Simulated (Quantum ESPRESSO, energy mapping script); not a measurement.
**CrI2 monolayer: energy mapping under PBE+U (4.02 eV), QE, GBRV**

How strongly do the moments of CrI2 monolayer couple under PBE+U (4.02 eV), QE, GBRV? The plan is to run several orders and fit a Heisenberg model.

Calculated with Quantum ESPRESSO 7.5; PBE with U = 4.02 eV on Cr d, ortho-atomic projectors; plane waves, U on orthogonalised atomic orbitals unless named otherwise, collinear spin, no spin–orbit coupling.

### 1. Starting point

The cell holds 3 atoms: 1 Cr and 2 I. Cell: a = 4.101 Å, b = 4.101 Å, c = 18.259 Å, α = 90.0°, β = 90.0°, γ = 120.0°. It derives from CrI2. one layer cut from the bulk crystal, unrelaxed, 15 A of vacuum. Vacuum lies along c.

The cell comes from a database of computed structures, and need not be the one that the compound takes in experiment.

A Hubbard U penalises fractional filling of the shell. It raises the cost of virtual hops to the neighbours, so couplings that rest on such hops usually weaken. These runs use Quantum ESPRESSO.

### 2. Which atoms carry moments

One run in the crystal's own cell, under PBE with U = 2.98 eV on Cr d, ortho-atomic projectors, Quantum ESPRESSO with GBRV potentials, shows which elements keep a moment. Transition or f elements with 0.3 μB or more enter the spin model; moments induced on other atoms do not.

Input file pw.in:

```
&control
  calculation = 'scf'
  prefix = 'pw'
  outdir = './tmp/'
  pseudo_dir = './pseudo/'
  verbosity = 'low'
/
&system
  ibrav = 0
  nat = 3
  ntyp = 2
  ecutwfc = 45
  ecutrho = 360
  nbnd = 24
  occupations = 'smearing'
  smearing = 'fd'
  degauss = 0.00367493
  nspin = 2
  starting_magnetization(1) = 0.2143
/
&electrons
  conv_thr = 7.5e-09
  electron_maxstep = 120
  mixing_beta = 0.3
  mixing_mode = 'plain'
/
ATOMIC_SPECIES
  Cr 51.9961 Cr.upf
  I 126.9045 I.upf
CELL_PARAMETERS angstrom
  4.10119174 0.00000000 0.00000000
  -2.05059587 3.55173623 0.00000000
  0.00000000 0.00000000 18.25888000
ATOMIC_POSITIONS crystal
  Cr 0.66666700 0.33333300 0.50029100
  I 0.00000033 0.99999967 0.41075900
  I 0.33333367 0.66666633 0.58924100
K_POINTS automatic
  6 6 1 0 0 0
HUBBARD {ortho-atomic}
U Cr-3d 2.98
```

Command:

```console
$ OMP_NUM_THREADS=1 mpirun -n 4 pw.x -nk 4 -in pw.in > pw.out
```

What it wrote:

```text
Program PWSCF v.7.5 starts
[...]
unit-cell volume          =    1794.8225 (a.u.)^3
     number of atoms/cell      =            3
[...]
number of electrons       =        28.00
     number of Kohn-Sham states=           24
     kinetic-energy cutoff     =      45.0000  Ry
     charge density cutoff     =     360.0000  Ry
     scf convergence threshold =      7.5E-09
[...]
Exchange-correlation= SLA  PW   PBE  PBE
[...]
Hubbard projectors: ortho-atomic
     Hubbard parameters of DFT+U (Dudarev formulation) in eV:
[...]
atomic species   magnetization
[...]
6 Sym. Ops. (no inversion) found
[...]
number of k points=     7  Fermi-Dirac smearing, width (Ry)=  0.0037
[...]
Number of occupied Hubbard levels =    3.4000
     Atomic wfc used for Hubbard projectors are orthogonalized
[...]
iteration #  1     ecut=    45.00 Ry     beta= 0.30
[...]
Number of occupied Hubbard levels =    4.5609
[...]
total energy              =    -306.73098519 Ry
     estimated scf accuracy    <       0.21075171 Ry
     total magnetization       =     4.00 Bohr mag/cell
     absolute magnetization    =     4.24 Bohr mag/cell
     iteration #  2     ecut=    45.00 Ry     beta= 0.30
[...]
total energy              =    -306.76732868 Ry
     estimated scf accuracy    <       0.02479951 Ry
     total magnetization       =     4.00 Bohr mag/cell
     absolute magnetization    =     4.31 Bohr mag/cell
     iteration #  3     ecut=    45.00 Ry     beta= 0.30
[...]
total energy              =    -306.77492977 Ry
     estimated scf accuracy    <       0.01064977 Ry
     total magnetization       =     4.00 Bohr mag/cell
     absolute magnetization    =     4.42 Bohr mag/cell
[...]
total energy              =    -306.78157168 Ry
[...]
iteration # 10     ecut=    45.00 Ry     beta= 0.30
[...]
total energy              =    -306.78157202 Ry
     estimated scf accuracy    <       0.00000017 Ry
     total magnetization       =     4.00 Bohr mag/cell
     absolute magnetization    =     4.56 Bohr mag/cell
     iteration # 11     ecut=    45.00 Ry     beta= 0.30
[...]
Magnetic moment per site  (integrated on atomic sphere of radius R)
     atom   1 (R=0.289)  charge= 12.5870  magn=  3.9173
     atom   2 (R=0.289)  charge=  4.5263  magn= -0.1108
     atom   3 (R=0.289)  charge=  4.5281  magn= -0.1097
     End of self-consistent calculation
     =================== HUBBARD OCCUPATIONS ===================
     ------------------------ ATOM    1 ------------------------
     Tr[ns(  1)] (up, down, total) =   4.36338  0.18917  4.55255
     Atomic magnetic moment for atom   1 =   4.17421
     SPIN  1
     eigenvalues:
       0.717  0.717  0.976  0.976  0.977
     eigenvectors (columns):
       0.000 -0.000 -0.000  0.000  1.000
      -0.009 -0.822  0.332  0.463  0.000
[...]
occupation matrix ns (before diag.):
[...]
SPIN  2
     eigenvalues:
[...]
eigenvectors (columns):
[...]
occupation matrix ns (before diag.):
[...]
0.000 -0.000 -0.029  0.035 -0.000
       0.000 -0.029  0.000 -0.000  0.035
     Number of occupied Hubbard levels =    4.5526
 ------ SPIN UP ------------
          k = 0.0000 0.0000 0.0000 (  9163 PWs)   bands (ev):
   -73.3913 -44.7793 -44.7767 -44.7767 -14.4224 -13.8028  -5.7544  -4.3339
    -4.3339  -3.3579  -3.3579  -3.1000  -3.0323  -2.3048  -2.3048  -0.5133
    -0.5133   2.1658   2.8200   3.5415   3.5654   4.7155   4.9847   4.9848
          k = 0.0000 0.1925 0.0000 (  9150 PWs)   bands (ev):
[...]
k = 0.0000 0.3849 0.0000 (  9148 PWs)   bands (ev):
[...]
k = 0.0000-0.5774 0.0000 (  9162 PWs)   bands (ev):
[...]
------ SPIN DOWN ----------
[...]
k = 0.0000-0.5774 0.0000 (  9162 PWs)   bands (ev):
[...]
k = 0.1667 0.4811 0.0000 (  9147 PWs)   bands (ev):
[...]
k = 0.3333 0.5774 0.0000 (  9156 PWs)   bands (ev):
[...]
-4.8624  -4.2249  -3.3995  -3.3956   2.6446   3.0325   3.0406   3.1790
     3.1865   4.1131   5.1335   5.1494   6.0314   6.5463   6.7115   6.7126
     the Fermi energy is    -0.8960 ev
!    total energy              =    -306.78157215 Ry
     estimated scf accuracy    <          6.9E-09 Ry
     smearing contrib. (-TS)   =      -0.00163662 Ry
     internal energy E=F+TS    =    -306.77993553 Ry
     The total energy is F=E-TS. E is the sum of the following terms:
     one-electron contribution =    -747.18920153 Ry
     hartree contribution      =     375.47605328 Ry
     xc contribution           =    -119.51685695 Ry
     ewald contribution        =     184.37859102 Ry
     Hubbard energy            =       0.07147865 Ry
     total magnetization       =     4.00 Bohr mag/cell
     absolute magnetization    =     4.56 Bohr mag/cell
     convergence has been achieved in  11 iterations
=------------------------------------------------------------------------------=
   JOB DONE.
=------------------------------------------------------------------------------=
```

It took 39 s on 4 MPI ranks of Arm Neoverse V1, shared host; peak memory 1.3 GiB.

Spin moment in the sphere by atom:

```csv
atom,spin moment in the sphere (μB)
Cr1,3.92
I2,-0.11
I3,-0.11
```

The run ends ferromagnetic; Cr carries the moments.

### 3. Run 1 (parallel; cell A, 6 atoms)

Each cell gets its own parallel run on the same mesh, so that most of the mesh error cancels in the differences.

The potential files are GBRV's for PBE; pw.x takes the functional from them.

Input file pw.in:

```
&control
  calculation = 'scf'
  prefix = 'pw'
  outdir = './tmp/'
  pseudo_dir = './pseudo/'
  verbosity = 'low'
/
&system
  ibrav = 0
  nat = 6
  ntyp = 2
  ecutwfc = 45
  ecutrho = 360
  nbnd = 44
  occupations = 'smearing'
  smearing = 'fd'
  degauss = 0.00367493
  nspin = 2
  starting_magnetization(1) = 0.2143
/
&electrons
  conv_thr = 1.5e-08
  electron_maxstep = 120
  mixing_beta = 0.3
  mixing_mode = 'plain'
/
ATOMIC_SPECIES
  Cr 51.9961 Cr.upf
  I 126.9045 I.upf
CELL_PARAMETERS angstrom
  4.10119174 0.00000000 0.00000000
  -4.10119174 7.10347246 0.00000000
  0.00000000 0.00000000 18.25888000
ATOMIC_POSITIONS crystal
  Cr 0.66666700 0.16666650 0.50029100
  Cr 0.66666700 0.66666650 0.50029100
  I 0.00000033 0.49999983 0.41075900
  I 0.00000033 0.99999983 0.41075900
  I 0.33333367 0.33333317 0.58924100
  I 0.33333367 0.83333317 0.58924100
K_POINTS automatic
  8 4 1 0 0 0
HUBBARD {ortho-atomic}
U Cr-3d 4.02
```

What it wrote:

```text
[banner, memory and clock lines left out]
Program PWSCF v.7.5 starts
[...]
unit-cell volume          =    3589.6451 (a.u.)^3
     number of atoms/cell      =            6
[...]
number of electrons       =        56.00
     number of Kohn-Sham states=           44
     kinetic-energy cutoff     =      45.0000  Ry
     charge density cutoff     =     360.0000  Ry
     scf convergence threshold =      1.5E-08
[...]
Exchange-correlation= SLA  PW   PBE  PBE
[...]
Hubbard projectors: ortho-atomic
     Hubbard parameters of DFT+U (Dudarev formulation) in eV:
[...]
atomic species   magnetization
[...]
2 Sym. Ops. (no inversion) found
[...]
number of k points=    13  Fermi-Dirac smearing, width (Ry)=  0.0037
[...]
Number of occupied Hubbard levels =    6.8000
     Atomic wfc used for Hubbard projectors are orthogonalized
[...]
iteration #  1     ecut=    45.00 Ry     beta= 0.30
[...]
Number of occupied Hubbard levels =    9.1307
[...]
total energy              =    -613.41036990 Ry
     estimated scf accuracy    <       0.40966660 Ry
     total magnetization       =     8.00 Bohr mag/cell
     absolute magnetization    =     8.67 Bohr mag/cell
     iteration #  2     ecut=    45.00 Ry     beta= 0.30
[...]
total energy              =    -613.48396011 Ry
     estimated scf accuracy    <       0.04983327 Ry
     total magnetization       =     8.00 Bohr mag/cell
     absolute magnetization    =     8.82 Bohr mag/cell
     iteration #  3     ecut=    45.00 Ry     beta= 0.30
[...]
total energy              =    -613.50063735 Ry
     estimated scf accuracy    <       0.02081861 Ry
     total magnetization       =     8.00 Bohr mag/cell
     absolute magnetization    =     9.04 Bohr mag/cell
     iteration #  4     ecut=    45.00 Ry     beta= 0.30
[...]
total energy              =    -613.50816228 Ry
     estimated scf accuracy    <       0.01054118 Ry
     total magnetization       =     8.00 Bohr mag/cell
     absolute magnetization    =     9.07 Bohr mag/cell
     iteration #  5     ecut=    45.00 Ry     beta= 0.30
[...]
total energy              =    -613.50869706 Ry
     estimated scf accuracy    <       0.10147997 Ry
     total magnetization       =     8.00 Bohr mag/cell
     absolute magnetization    =     9.14 Bohr mag/cell
     iteration #  6     ecut=    45.00 Ry     beta= 0.30
[...]
total energy              =    -613.51276698 Ry
     estimated scf accuracy    <       0.00057937 Ry
     total magnetization       =     8.00 Bohr mag/cell
     absolute magnetization    =     9.24 Bohr mag/cell
     iteration #  7     ecut=    45.00 Ry     beta= 0.30
[...]
total energy              =    -613.51295549 Ry
     estimated scf accuracy    <       0.00022206 Ry
     total magnetization       =     8.00 Bohr mag/cell
     absolute magnetization    =     9.29 Bohr mag/cell
     iteration #  8     ecut=    45.00 Ry     beta= 0.30
[...]
total energy              =    -613.51300796 Ry
     estimated scf accuracy    <       0.00002178 Ry
     total magnetization       =     8.00 Bohr mag/cell
     absolute magnetization    =     9.31 Bohr mag/cell
     iteration #  9     ecut=    45.00 Ry     beta= 0.30
[...]
total energy              =    -613.51302445 Ry
     estimated scf accuracy    <       0.00005564 Ry
     total magnetization       =     8.00 Bohr mag/cell
     absolute magnetization    =     9.32 Bohr mag/cell
     iteration # 10     ecut=    45.00 Ry     beta= 0.30
[...]
total energy              =    -613.51302401 Ry
     estimated scf accuracy    <       0.00002041 Ry
     total magnetization       =     8.00 Bohr mag/cell
     absolute magnetization    =     9.33 Bohr mag/cell
[...]
total energy              =    -613.51302718 Ry
[...]
iteration # 15     ecut=    45.00 Ry     beta= 0.30
[...]
total energy              =    -613.51302721 Ry
     estimated scf accuracy    <       0.00000004 Ry
     total magnetization       =     8.00 Bohr mag/cell
     absolute magnetization    =     9.34 Bohr mag/cell
     iteration # 16     ecut=    45.00 Ry     beta= 0.30
[...]
total energy              =    -613.51302720 Ry
     estimated scf accuracy    <       0.00000005 Ry
     total magnetization       =     8.00 Bohr mag/cell
     absolute magnetization    =     9.34 Bohr mag/cell
     iteration # 17     ecut=    45.00 Ry     beta= 0.30
[...]
total energy              =    -613.51302720 Ry
     estimated scf accuracy    <       0.00000002 Ry
[...]
Atomic magnetic moment for atom   1 =   4.23307
     SPIN  1
     eigenvalues:
       0.731  0.731  0.977  0.977  0.978
     eigenvectors (columns):
       0.000  0.000 -0.000 -0.000 -1.000
       0.821  0.000  0.571  0.000 -0.000
       0.000 -0.821  0.000 -0.571  0.000
      -0.000  0.571  0.000 -0.821  0.000
      -0.571 -0.000  0.821  0.000 -0.000
     occupation matrix ns (before diag.):
       0.978 -0.000  0.000 -0.000  0.000
      -0.000  0.812  0.000  0.000  0.115
       0.000  0.000  0.812  0.115  0.000
      -0.000  0.000  0.115  0.897 -0.000
[...]
SPIN  2
     eigenvalues:
[...]
eigenvectors (columns):
[...]
occupation matrix ns (before diag.):
[...]
------------------------ ATOM    2 ------------------------
     Tr[ns(  2)] (up, down, total) =   4.39563  0.16254  4.55817
     Atomic magnetic moment for atom   2 =   4.23310
     SPIN  1
     eigenvalues:
[...]
eigenvectors (columns):
[...]
occupation matrix ns (before diag.):
[...]
SPIN  2
     eigenvalues:
[...]
eigenvectors (columns):
[...]
occupation matrix ns (before diag.):
       0.011 -0.000 -0.000 -0.000  0.000
      -0.000  0.046 -0.000  0.000 -0.025
      -0.000 -0.000  0.046 -0.025  0.000
      -0.000  0.000 -0.025  0.030 -0.000
       0.000 -0.025  0.000 -0.000  0.030
     Number of occupied Hubbard levels =    9.1163
 ------ SPIN UP ------------
          k = 0.0000 0.0000 0.0000 ( 18325 PWs)   bands (ev):
   -73.2754 -73.2753 -44.6710 -44.6690 -44.6683 -44.6683 -44.6675 -44.6675
   -14.4144 -13.7941 -13.6603 -13.5904  -6.2412  -5.8267  -5.2915  -4.5511
    -4.5202  -4.5202  -4.3773  -3.7179  -3.6852  -3.6852  -3.5727  -3.5168
    -3.5057  -3.4246  -3.4194  -3.0249  -2.2964  -2.2964  -0.8359  -0.7591
    -0.5982  -0.5982   1.9928   2.1736   2.8287   3.3282   3.5455   3.5683
     4.5123   4.5963   4.7189   4.9957
          k = 0.0000 0.1443 0.0000 ( 18317 PWs)   bands (ev):
   -73.2754 -73.2753 -44.6704 -44.6689 -44.6684 -44.6682 -44.6680 -44.6676
   -14.3273 -13.8229 -13.7553 -13.5848  -5.9447  -5.7097  -5.2262  -4.7294
    -4.6737  -4.4547  -4.3097  -3.8920  -3.8904  -3.7989  -3.7790  -3.5632
    -3.4640  -3.1493  -3.0659  -2.8764  -2.5955  -2.3675  -1.0262  -0.9889
    -0.7628  -0.6691   2.2225   2.6733   3.4445   3.4944   3.6855   3.7585
     4.3354   4.4395   4.8069   5.1542
          k = 0.0000-0.2887 0.0000 ( 18304 PWs)   bands (ev):
[...]
4.3163   4.3164   4.9934   4.9935
          k = 0.1250 0.0722 0.0000 ( 18312 PWs)   bands (ev):
[...]
4.4395   4.6216   4.9365   5.1542
          k = 0.1250 0.2165 0.0000 ( 18272 PWs)   bands (ev):
[...]
4.3293   4.4605   4.7797   5.2612
          k = 0.2500 0.1443 0.0000 ( 18282 PWs)   bands (ev):
[...]
4.8418   4.9934   5.4002   5.4149
          k = 0.2500 0.2887 0.0000 ( 18262 PWs)   bands (ev):
[...]
4.7797   4.7797   5.2611   5.2612
          k = 0.2500 0.0000 0.0000 ( 18299 PWs)   bands (ev):
[...]
4.5181   4.5335   5.4072   5.5482
          k = 0.3750 0.2165 0.0000 ( 18295 PWs)   bands (ev):
[...]
4.8069   4.9365   5.2392   5.2600
          k = 0.3750-0.0722 0.0000 ( 18289 PWs)   bands (ev):
[...]
4.7797   5.2612   5.5987   5.6050
          k =-0.5000-0.2887 0.0000 ( 18324 PWs)   bands (ev):
[...]
k =-0.5000-0.1443 0.0000 ( 18290 PWs)   bands (ev):
[...]
k =-0.5000-0.5774 0.0000 ( 18260 PWs)   bands (ev):
[...]
------ SPIN DOWN ----------
          k = 0.0000 0.0000 0.0000 ( 18325 PWs)   bands (ev):
[...]
k = 0.0000 0.1443 0.0000 ( 18317 PWs)   bands (ev):
[...]
k = 0.0000-0.2887 0.0000 ( 18304 PWs)   bands (ev):
[...]
k = 0.1250 0.0722 0.0000 ( 18312 PWs)   bands (ev):
[...]
k = 0.1250 0.2165 0.0000 ( 18272 PWs)   bands (ev):
[...]
k = 0.2500 0.1443 0.0000 ( 18282 PWs)   bands (ev):
[...]
k = 0.2500 0.2887 0.0000 ( 18262 PWs)   bands (ev):
[...]
k = 0.2500 0.0000 0.0000 ( 18299 PWs)   bands (ev):
[...]
k = 0.3750 0.2165 0.0000 ( 18295 PWs)   bands (ev):
[...]
5.1298   5.5349   5.8180   5.8313
          k = 0.3750-0.0722 0.0000 ( 18289 PWs)   bands (ev):
[...]
5.2015   5.5308   5.9214   6.3054
          k =-0.5000-0.2887 0.0000 ( 18324 PWs)   bands (ev):
[...]
5.8304   5.8304   6.3138   6.3141
          k =-0.5000-0.1443 0.0000 ( 18290 PWs)   bands (ev):
[...]
5.5349   5.5349   5.8313   5.8313
          k =-0.5000-0.5774 0.0000 ( 18260 PWs)   bands (ev):
   -69.1218 -69.1217 -40.5743 -40.5743 -40.5725 -40.5724 -40.5720 -40.5719
   -13.7957 -13.7957 -13.6215 -13.6215  -5.3102  -5.3102  -4.9522  -4.9522
    -4.3766  -4.3766  -3.7814  -3.7814  -3.6353  -3.6353  -3.1479  -3.1479
     3.0691   3.0691   3.1046   3.1047   3.2481   3.2482   3.8806   3.8807
     4.0155   4.0156   4.3370   4.3370   4.5742   4.5742   5.1264   5.1264
     5.6747   5.6747   6.1871   6.1873
     the Fermi energy is    -0.9705 ev
!    total energy              =    -613.51302722 Ry
     estimated scf accuracy    <          1.1E-09 Ry
     smearing contrib. (-TS)   =      -0.00443361 Ry
     internal energy E=F+TS    =    -613.50859360 Ry
     The total energy is F=E-TS. E is the sum of the following terms:
     one-electron contribution =   -1494.54975284 Ry
     hartree contribution      =     751.18480036 Ry
     xc contribution           =    -239.08180641 Ry
     ewald contribution        =     368.75718205 Ry
     Hubbard energy            =       0.18098324 Ry
     total magnetization       =     8.00 Bohr mag/cell
     absolute magnetization    =     9.34 Bohr mag/cell
     convergence has been achieved in  19 iterations
```

Run time: 5.1 min. Hardware: 4 MPI ranks; peak memory 2.8 GiB.

Spin moment in the sphere by atom:

```csv
atom,spin moment in the sphere (μB)
Cr1,3.97
Cr2,3.97
I3,-0.13
I4,-0.13
I5,-0.13
I6,-0.13
```

The run ends ferromagnetic.

(Part 1 of 2 ends here.)

[Logs and program files are shortened in this print: banners, set-up blocks, solver, clock and traceback lines can be left out without a mark of their own.]

[Logs are printed without paths, hosts, clocks, repeated set-up lines and the standing remarks that a program may print on its own settings, such as how far it seeks lower states.]

[Hosts, paths, dates, database ids (printed as entryN), source tags and the programs' standing remarks are cut or masked in the printed files.]

[Where a cell is said to come from a database of computed structures, the database is the Materials Project.]
